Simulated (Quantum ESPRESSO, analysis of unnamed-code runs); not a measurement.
Computed results, one entry a study.

## LiBr (Fm-3m):H_i (0), modes by finite differences (Quantum ESPRESSO)

The cell holds 55 atoms: 27 Li, 27 Br and 1 H. Cell: a = 11.687 Å, b = 11.687 Å, c = 11.687 Å, α = 60.0°, β = 60.0°, γ = 60.0°. It derives from LiBr. Nearest the centre at fractional (0.417, 0.583, 0.583): H55 at 1.18 Å, Li35 at 1.58 Å, Br28 at 1.64 Å, Br12 at 3.01 Å, Li33 at 3.02 Å, Br34 at 3.02 Å, Li51 at 3.06 Å, Li29 at 3.08 Å.

- method: Quantum ESPRESSO plane-wave DFT, PBE, GBRV 1.5 PBE potentials; relaxation of all atoms of a defect supercell at fixed charge in a uniform background (and 2 further levels or steps)
- program: Quantum ESPRESSO 7.5 and analysis of the unnamed code runs 0.2.0
- settings of one run: cutoff 612.256 eV, 144 bands, valence Br: 7.0, Li: 3.0, H: 1.0 e, potential kinds Br: us, Li: us, H: us
- cost: 31 runs, 2 h in all on 4 MPI ranks of Arm Neoverse V1, shared host (the runs of this entry)
- notes: Limits: harmonic modes at zero temperature, one cell at the zone centre, and PBE’s own bond lengths, which move frequencies by a few per cent; hydrogen in a bridge or a short hydrogen bond is strongly anharmonic, and modes on the outer displaced atoms depend on the cut.
- atoms displaced: 5
- highest modes: 619, 492, 243, 218 cm⁻¹
- highest mode lies on: H55, share 0.84

The highest mode lies at 619 cm⁻¹, with a share of 0.84 on H55. In the relaxed cell the nearest neighbours of H55 are Li35 at 1.93 Å, Li33 at 2.21 Å and Br16 at 2.26 Å.

[Hosts, paths, dates, database ids (printed as entryN), source tags and the programs' standing remarks are cut or masked in the printed files.]
